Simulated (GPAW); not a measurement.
# Monolayer TaSeS: surface electronic structure, part 7 of 8

Aim: the bands that angle-resolved photoemission would see on monolayer TaSeS, and the vacuum level. Spin–orbit coupling is left out of the bands unless a step names it.

GPAW 26.7.0; DFT, PBEsol, PAW datasets of GPAW, plane waves, scalar-relativistic.

So far, work function, upper face (eV): step 3 (relaxation) 5.05; step 4 (layer-resolved bands, DOS and potential) 5.05.

**6. Before relaxation (continued)**

The DOS has structure finer than the step of the table below, so its rows give means over 0.5 eV, whole bins alone (the curve runs from -15.9 to 4.6 eV). Peaks (eV: height): -13.10: 4.89, -4.90: 4.59, -3.60: 5.03, -2.70: 3.04, -2.30: 3.28, 2.10: 2.91, 2.50: 2.67.

Table of DOS by E, zero at the Fermi level; means over each step:

```
E (eV)  DOS (states/eV/cell)
 -15.5                     0
 -15.0               0.00735
 -14.5                 0.389
 -14.0                 0.646
 -13.5                  1.71
 -13.0                  4.23
 -12.5                  1.02
 -12.0                1.5e-4
 -11.5                     0
 -11.0                     0
 -10.5                     0
 -10.0                     0
  -9.5                     0
  -9.0                     0
  -8.5                     0
  -8.0                     0
  -7.5                     0
  -7.0               0.00240
  -6.5                 0.451
  -6.0                  1.28
  -5.5                  1.73
  -5.0                  3.06
  -4.5                  2.06
  -4.0                  3.23
  -3.5                  4.02
  -3.0                  2.23
  -2.5                  2.62
  -2.0                  1.95
  -1.5                 0.995
  -1.0                 0.669
  -0.5                  1.16
   0.0                  1.67
   0.5                  1.11
   1.0                  1.88
   1.5                  1.95
   2.0                  1.96
   2.5                  1.88
   3.0                  1.13
   3.5                  2.56
   4.0                  2.22
```

Levels are drawn here with a half width of 0.2 eV, so heights of A(k,E) don't compare between steps with other widths.

The two runs compared:

```
                               quantity  this run  base run  difference
         work function, upper face (eV)    5.0847     5.052      0.0327
         work function, lower face (eV)    4.6825    4.6784     0.00410
DOS at the Fermi level (states/eV/cell)     1.725     1.687      0.0380
```

One result that differs is the work function, upper face, 5.08 eV against 5.05 eV.

**7. Maps in the surface zone**

Analysers record intensity over the zone at fixed energy, so the same weights are taken on a square grid of wave vectors.

File run.py:

```python
import json
import numpy as np
from ase import Atoms
from ase.parallel import paropen
from gpaw import GPAW, PW, FermiDirac, Mixer, MixerDif, setup_paths

setup_paths.insert(0, '.')
atoms = Atoms(['S', 'Ta', 'Se'],
              cell=[[3.433328, 0.0, 0.0], [-1.716664, 2.973349, 0.0], [0.0, 0.0, 18.210132]],
              scaled_positions=[[0.333333, 0.666667, 0.58621], [-0.0, 0.0, 0.505586], [0.666667, 0.333333, 0.413793]],
              pbc=(True, True, False),
              magmoms=[0.0, -0.6, 0.0])
params = dict(mode=PW(420),
              xc='PBEsol',
              kpts={'size': (12, 12, 1), 'gamma': True},
              occupations=FermiDirac(0.05),
              nbands=-8,
              maxiter=200,
              txt='gs.txt',
              mixer=MixerDif(0.05, 8, 80),
              poissonsolver={'dipolelayer': 'xy'})
atoms.calc = calc = GPAW(**params)
atoms.get_potential_energy()
ef = calc.get_fermi_level()
nk, ns = len(calc.get_ibz_k_points()), calc.get_number_of_spins()
out = dict(free=atoms.get_potential_energy(force_consistent=True), ef=ef, nel=calc.get_number_of_electrons(), cell=atoms.cell[:], frac=atoms.get_scaled_positions(wrap=False),
           eig=[[calc.get_eigenvalues(k, s) for k in range(nk)] for s in range(ns)], forces=atoms.get_forces(apply_constraint=False), moments=atoms.get_magnetic_moments())
out['v'] = calc.get_electrostatic_potential().mean(axis=(0, 1))
kpts = [[0.284175, -0.26201, 0.0], [0.355758, -0.297801, 0.0], [0.42734, -0.333592, 0.0], [0.498923, -0.369384, 0.0], ..., [0.0, 0.0, 0.0]]  # list cut here
bands = calc.fixed_density(kpts=kpts, symmetry='off', txt='bands.txt', convergence={'bands': -2})
out['band_e'] = [[bands.get_eigenvalues(k, s) for k in range(len(kpts))] for s in range(ns)]
bands.write('bands.gpw', mode='all')
with paropen('out.json', 'w') as f:
    json.dump(out, f, default=lambda a: a.tolist())
```

Command:

```bash
$ gpaw-setup -f PBEsol S > setup.log
$ gpaw-setup -f PBEsol Ta > setup.log
$ gpaw-setup -f PBEsol Se > setup.log
$ OMP_NUM_THREADS=1 mpirun -n 4 gpaw python run.py > run.log
```

Numbers of over 12 decimals in the logs are rounded to 6 here.

What it wrote:

```text
__  _  _
 | _ |_)|_||  |
 |__||  | ||/\| - 26.7.0

units:  Angstrom and eV
cores:  4
OpenMP: True

Versions:

Paths:

Git-hashes:

OMP_NUM_THREADS: 1

Environment variables:
  GPAW_CPUPY:          False
  GPAW_DEBUG:          False
  GPAW_MPI_BACKEND:    cgpaw
  GPAW_MPI_OPTIONS:    None
  GPAW_NO_C_EXTENSION: False
  GPAW_NO_GPU_MPI:     False
  GPAW_TRACE:          False
  GPAW_USE_GPUS:       False

Input parameters:
  mode=PW(ecut=420.0),
  kpts=MonkhorstPack(size=(12, 12, 1), gamma=True),
  maxiter=200,
  mixer=Pulay(name='pulay', nmaxold=8, beta=0.05, weight=80, sigma=0.015, g_ss=None),
  nbands=-8,
  occupations=Occupations(name='fermi-dirac', width=0.05, fixmagmom=False),
  poissonsolver=PoissonSolver(dipolelayer='xy'),
  xc=XC(name='PBEsol')

Diagonalizing LCAO Hamiltonian
Converting LCAO to pw mode

         S

       Ta
            Se

Atoms  # Å, Bohr magnetons
|   | symbol |         x |        y |         z |    initial magnetic moments |
|---|--------|-----------|----------|-----------|-----------------------------|
| 0 |      S | -0.000002 | 1.982234 | 10.674961 | ( 0.0000,  0.0000,  0.0000) |
| 1 |     Ta |  0.000000 | 0.000000 |  9.206788 | ( 0.0000,  0.0000, -0.6000) |
| 2 |     Se |  1.716666 | 0.991115 |  7.535225 | ( 0.0000,  0.0000,  0.0000) |

Unit cell  # Å
| periodic |         x |        y |         z |   lengths |     angles |
|----------|-----------|----------|-----------|-----------|------------|
|      yes |  3.433328 | 0.000000 |  0.000000 |  3.433328 |  90.000000 |
|      yes | -1.716664 | 2.973349 |  0.000000 |  3.433328 |  90.000000 |
|       no |  0.000000 | 0.000000 | 18.210132 | 18.210132 | 120.000002 |

Number of symmetries: 1
Symmetry operations  # r_c * U_cc + t_c -> r_c
|   | kind |            matrix            |
|---|------|------------------------------|
| 0 |  E   |  1, 0, 0,  0, 1, 0,  0, 0, 1 |

BZ-sampling:
  Number of BZ points: 144
  Number of IBZ points: 74

  Monkhorst-Pack size: [12, 12, 1]
  Monkhorst-Pack shift: [0.041667, 0.041667, 0.0]

K-points  # in reciprocal-cell coordinates
|     |                                coordinates |     weight |
|-----|--------------------------------------------|------------|
|   0 | ( -0.00000000,  -0.00000000,   0.00000000) | 0.00694444 |
|   1 | ( -0.00000000,   0.08333333,   0.00000000) | 0.01388889 |
|   2 | ( -0.00000000,   0.16666667,   0.00000000) | 0.01388889 |
|   3 | ( -0.00000000,   0.25000000,   0.00000000) | 0.01388889 |
|   4 | ( -0.00000000,   0.33333333,   0.00000000) | 0.01388889 |
|   5 | ( -0.00000000,   0.41666667,   0.00000000) | 0.01388889 |
|   6 | ( -0.00000000,   0.50000000,   0.00000000) | 0.00694444 |
|   7 | (  0.08333333,  -0.41666667,   0.00000000) | 0.01388889 |
|   8 | (  0.08333333,  -0.33333333,   0.00000000) | 0.01388889 |
|   9 | (  0.08333333,  -0.25000000,   0.00000000) | 0.01388889 |
| ... |                                            |            |
|  73 | (  0.50000000,   0.50000000,   0.00000000) | 0.00694444 |

Plane wave coefficients: 3660
Cutoff: 420.0 eV

Spin-components: 2 (collinear spins)
Bands:           21
Projectors:      16
Spin-degeneracy: 1
Datatype:        complex128

  Storage: CPU
  Wave functions: 178_473_792 bytes (44_618_448 per core)
  Projectors: 118_982_528 bytes (29_745_632 per core)

Parallelization:
  kpt:    4
  domain: 1
  band:   1

Density:
  Valence electrons: 25.0
  Components: 2
  Grid points: [18 18 90]
  Charge: 0.0  # |e|

Potential:
  Grid points: [18 18 90]

species:
  S:
    name:    Sulfur
    Z:       16.0
    valence: 6
    core:    10
    charge:  0.0  # [|e|]
    compensation charges:
      type: gauss
      rc: 0.24  # [Å]
      lmax: 2
    cutoffs:
      filter: 1.77  # [Å]
      core: 1.66  # [Å]
    projectors
    | kind |    occ | energy [eV] | rcut [Å] |
    |------|--------|-------------|----------|
    |   3s |  2.000 |     -17.192 |    0.974 |
    |   3p |  4.000 |      -6.978 |    0.979 |
    |    s |        |      10.020 |    0.974 |
    |    p |        |      20.234 |    0.979 |
    |    d |        |       0.000 |    0.900 |

    Using partial waves for S as LCAO basis

  Ta:
    name:    Tantalum
    Z:       73.0
    valence: 13
    core:    60
    charge:  0.0  # [|e|]
    compensation charges:
      type: gauss
      rc: 0.42  # [Å]
      lmax: 2
    cutoffs:
      filter: 2.36  # [Å]
      core: 3.45  # [Å]
    projectors
    | kind |    occ | energy [eV] | rcut [Å] |
    |------|--------|-------------|----------|
    |   5s |  2.000 |     -72.818 |    1.365 |
    |   6s |  2.000 |      -5.457 |    1.365 |
    |   5p |  6.000 |     -39.444 |    1.349 |
    |   6p |  0.000 |      -1.369 |    1.349 |
    |   5d |  3.000 |      -3.632 |    1.307 |
    |    d |        |      23.579 |    1.307 |

    Using partial waves for Ta as LCAO basis

  Se:
    name:    Selenium
    Z:       34.0
    valence: 6
    core:    28
    charge:  0.0  # [|e|]
    compensation charges:
      type: gauss
      rc: 0.27  # [Å]
      lmax: 2
    cutoffs:
      filter: 1.77  # [Å]
      core: 2.67  # [Å]
    projectors
    | kind |    occ | energy [eV] | rcut [Å] |
    |------|--------|-------------|----------|
    |   4s |  2.000 |     -17.281 |    0.847 |
    |   4p |  4.000 |      -6.511 |    1.005 |
    |    s |        |       9.930 |    0.847 |
    |    p |        |      20.700 |    1.005 |
    |    d |        |       0.000 |    0.847 |

    Using partial waves for Se as LCAO basis

Reference energy: -500944.671244  # eV

eigensolver:
  PPCG
  Converge bands: occupied
  niter=2

density mixing:
  Pulay-Mixer
  Linear mixing parameters: 0.05
  Old densities: 8
  Fourier metric: weight=80, sigma=0.015

occupation numbers:
  Fermi-Dirac:
    width: 0.0500  # eV

<gpaw.new.pw.poisson.DipoleLayerPWPoissonSolver object at 0x5e0fd7aa9550>
xc functional:
  name: PBEsol with 2 nearest neighbor stencil

Initialization done in: 2.174 s

convergence criteria:
- Maximum [total energy] change in last 3 cyles: 0.0005 eV / valence electron
- Maximum integral of absolute [dens]ity change: 0.0001 electrons / valence electron
- Maximum integral of absolute [eigenst]ate change: 4e-08 eV^2 / valence electron
maximum number of iterations: 200

SCF iterations
|iter     |     time |      energy | eigst |  dens |  magmom |
|---------|----------|-------------|-------|-------|---------|
|iter:   1|       0s |  -21.923998 | +0.13 |       |  -0.5989|
|iter:   2|       5s |  -21.859645 | -1.36 | -1.06 |  -0.5781|
|iter:   3|      10s |  -21.591710 | -1.65 | -1.10 |  -0.4694|
|iter:   4|      16s |  -21.563880 | -2.65 | -1.30 |  -0.4358|
|iter:   5|      21s |  -21.537594 | -2.50 | -1.36 |  -0.3569|
|iter:   6|      27s |  -21.539207 | -2.89 | -1.51 |  -0.2747|
|iter:   7|      32s |  -21.571757 | -2.43 | -1.70 |  -0.1398|
|iter:   8|      38s |  -21.541744 | -2.59 | -1.77 |  -0.1331|
|iter:   9|      43s |  -21.541996 | -3.93 | -2.29 |  -0.1167|
|iter:  10|      49s |  -21.542642c| -4.47 | -2.37 |  -0.0797|
|iter:  11|      54s |  -21.542718c| -5.04 | -2.62 |  -0.0736|
|iter:  12|      59s |  -21.543144c| -4.97 | -2.68 |  -0.0425|
|iter:  13|      65s |  -21.543259c| -5.52 | -2.94 |  -0.0290|
|iter:  14|      70s |  -21.543327c| -5.69 | -3.06 |  -0.0173|
|iter:  15|      76s |  -21.543357c| -5.84 | -3.25 |  -0.0078|
|iter:  16|      81s |  -21.543365c| -6.37 | -3.55 |  -0.0035|
|iter:  17|      86s |  -21.543365c| -7.32 | -3.82 |  -0.0031|
|iter:  18|      92s |  -21.543366c| -7.61c| -3.89 |  -0.0026|
|iter:  19|      96s |  -21.543366c| -7.51c| -3.99 |  -0.0021|
|iter:  20|      98s |  -21.543366c| -7.77c| -4.07c|  -0.0020|

Converged in 20 steps
SCF loop duration: 103.601 s (5.180 s/step)
Energy contributions relative to reference atoms: (reference = -500944.671244)

Energy contributions:
  Kinetic:          18.362145
  Coulomb:         -20.350824
  Zero:             -0.268364
  External:          0.000000
  Xc:              -19.279482
  Entropy:          -0.013682
  Spinorbit:         0.000000
  ----------------------------
  Free energy:     -21.550207
  Extrapolated:    -21.543366

dipole moment: (-5.655304, -10.986613, -0.021049)  # |e|*Ang

Total magnetic moment: (0.000000, 0.000000, -0.002004)

Local magnetic moments
|        x |        y |         z |
|----------|----------|-----------|
| 0.000000 | 0.000000 |  0.000024 |  # S    0
| 0.000000 | 0.000000 | -0.001500 |  # Ta   1
| 0.000000 | 0.000000 |  0.000149 |  # Se   2

Fermi level: -0.635
Eigenvalues  # (at kpt = [-0.000, -0.000, 0.000])
| band index |      eig [eV] | occ [0-1] |      eig [eV] | occ [0-1] |
|------------|---------------|-----------|---------------|-----------|
|          0 |       -69.311 |     1.000 |       -69.312 |     1.000 |
|        ... |               |           |               |           |
|          4 |       -15.363 |     1.000 |       -15.363 |     1.000 |
|          5 |       -14.014 |     1.000 |       -14.014 |     1.000 |
|          6 |        -6.758 |     1.000 |        -6.758 |     1.000 |
|          7 |        -4.344 |     1.000 |        -4.344 |     1.000 |
|          8 |        -4.344 |     1.000 |        -4.344 |     1.000 |
|          9 |        -3.220 |     1.000 |        -3.220 |     1.000 |
|         10 |        -1.020 |     1.000 |        -1.019 |     1.000 |
|         11 |        -1.020 |     1.000 |        -1.019 |     1.000 |
|         12 |        -0.580 |     0.253 |        -0.582 |     0.259 |
|         13 |        -0.580 |     0.253 |        -0.582 |     0.259 |
|         14 |        -0.277 |     0.001 |        -0.279 |     0.001 |
|         15 |         3.359 |     0.000 |         3.359 |     0.000 |
|         16 |         3.383 |     0.000 |         3.383 |     0.000 |
|         17 |         3.383 |     0.000 |         3.383 |     0.000 |
|         18 |         4.075 |     0.000 |         4.075 |     0.000 |
|         19 |         4.301 |     0.000 |         4.301 |     0.000 |
|         20 |         4.686 |     0.000 |         4.686 |     0.000 |

No gap
No difference between direct/indirect transitions
vacuum-level: 4.231  # V
Workfunctions: 5.052, 4.679 eV (top, bottom)

Forces  # eV/Ang
|        x |        y |        z |
|----------|----------|----------|
|  0.00001 |  0.00000 | -0.00499 |  # S    0
| -0.00000 |  0.00000 |  0.00312 |  # Ta   1
| -0.00001 | -0.00000 |  0.00004 |  # Se   2

Force computation time: 0.257  # s

timing:  # [seconds]
  Total:  215.688  # ━━━━━━━━━━━━━━━━━━━━━━━━━━━━━━━━━━━━━━━━━━━━━━━━━━━━━━━━
  Init:     1.750  # ╸
  SCF:    103.601  # ━━━━━━━━━━━━━━━━━━━━━━━━━━━
  Forces:   0.257  #

Max RSS: 406.414  # MiB
```

Run time: 3.6 min. Hardware: 4 MPI ranks of Arm Neoverse V1, shared host.

This step gave:

| Property | Result |
| --- | --- |
| free energy | -21.55 eV |
| Fermi energy | -0.6346 eV |
| work function, upper face | 5.052 eV |
| work function, lower face | 4.678 eV |

A(k, E = +0.00 eV), top over kx and ky. Zero: Fermi level; centre [0, 0, 0]; axes [1, 0, 0], [0, 1, 0].

Ten even steps from '0' (0.01 eV⁻¹) to '9' (1.55 eV⁻¹):
```
000350009000900053000
373000007000700000373
210000005000500000012
245000008000800000542
000190008000800091000
000003104000401300000
200000142101241000002
150000013919310000051
007200009292900002700
000036239333932630000
000001222282222100000
000036239333932630000
007200009292900002700
150000013919310000051
200000142101241000002
000003104000401300000
000190008000800091000
245000008000800000542
210000005000500000012
373000007000700000373
000350009000900053000
```
Columns: kx (Å⁻¹) from -1.31 to 1.31; rows upwards: ky (Å⁻¹) from -1.31 to 1.31.

A(k, E = -0.50 eV), top over kx and ky. Zero: Fermi level; centre [0, 0, 0]; axes [1, 0, 0], [0, 1, 0].

Ten even steps from '0' (0.01 eV⁻¹) to '9' (1.76 eV⁻¹):
```
563000000707000000365
000000000404000000000
000000000303000000000
000000000404000000000
336100000808000001633
500170000515000071005
080005100191001500080
004200400010004002400
000045430000034540000
000000000020000000000
000000000191000000000
000000000020000000000
000045430000034540000
004200400010004002400
080005100191001500080
500170000515000071005
336100000808000001633
000000000404000000000
000000000303000000000
000000000404000000000
563000000707000000365
```
Columns: kx (Å⁻¹) from -1.31 to 1.31; rows upwards: ky (Å⁻¹) from -1.31 to 1.31.

Levels are drawn here with a half width of 0.1 eV, so heights of A(k,E) don't compare between steps with other widths.

In the map at +0.00 eV the intensity peaks 0.37 Å⁻¹ from the map's centre (the map runs past the first zone), and 25 % of the points pass 30 % of that peak; the grid step of 0.13 Å⁻¹ is coarse against sharp contours.

(Continued in part 8 of 8.)

[Logs are printed without paths, hosts, clocks, repeated set-up lines and the standing remarks that a program may print on its own settings, such as how far it seeks lower states.]

[Hosts, paths, dates, database ids (printed as entryN), source tags and the programs' standing remarks are cut or masked in the printed files.]

[Maps of the electrostatic potential energy from the unnamed code leave out the sawtooth potential of an applied field or a dipole correction, so their vacuum need not be flat; work functions include it.]
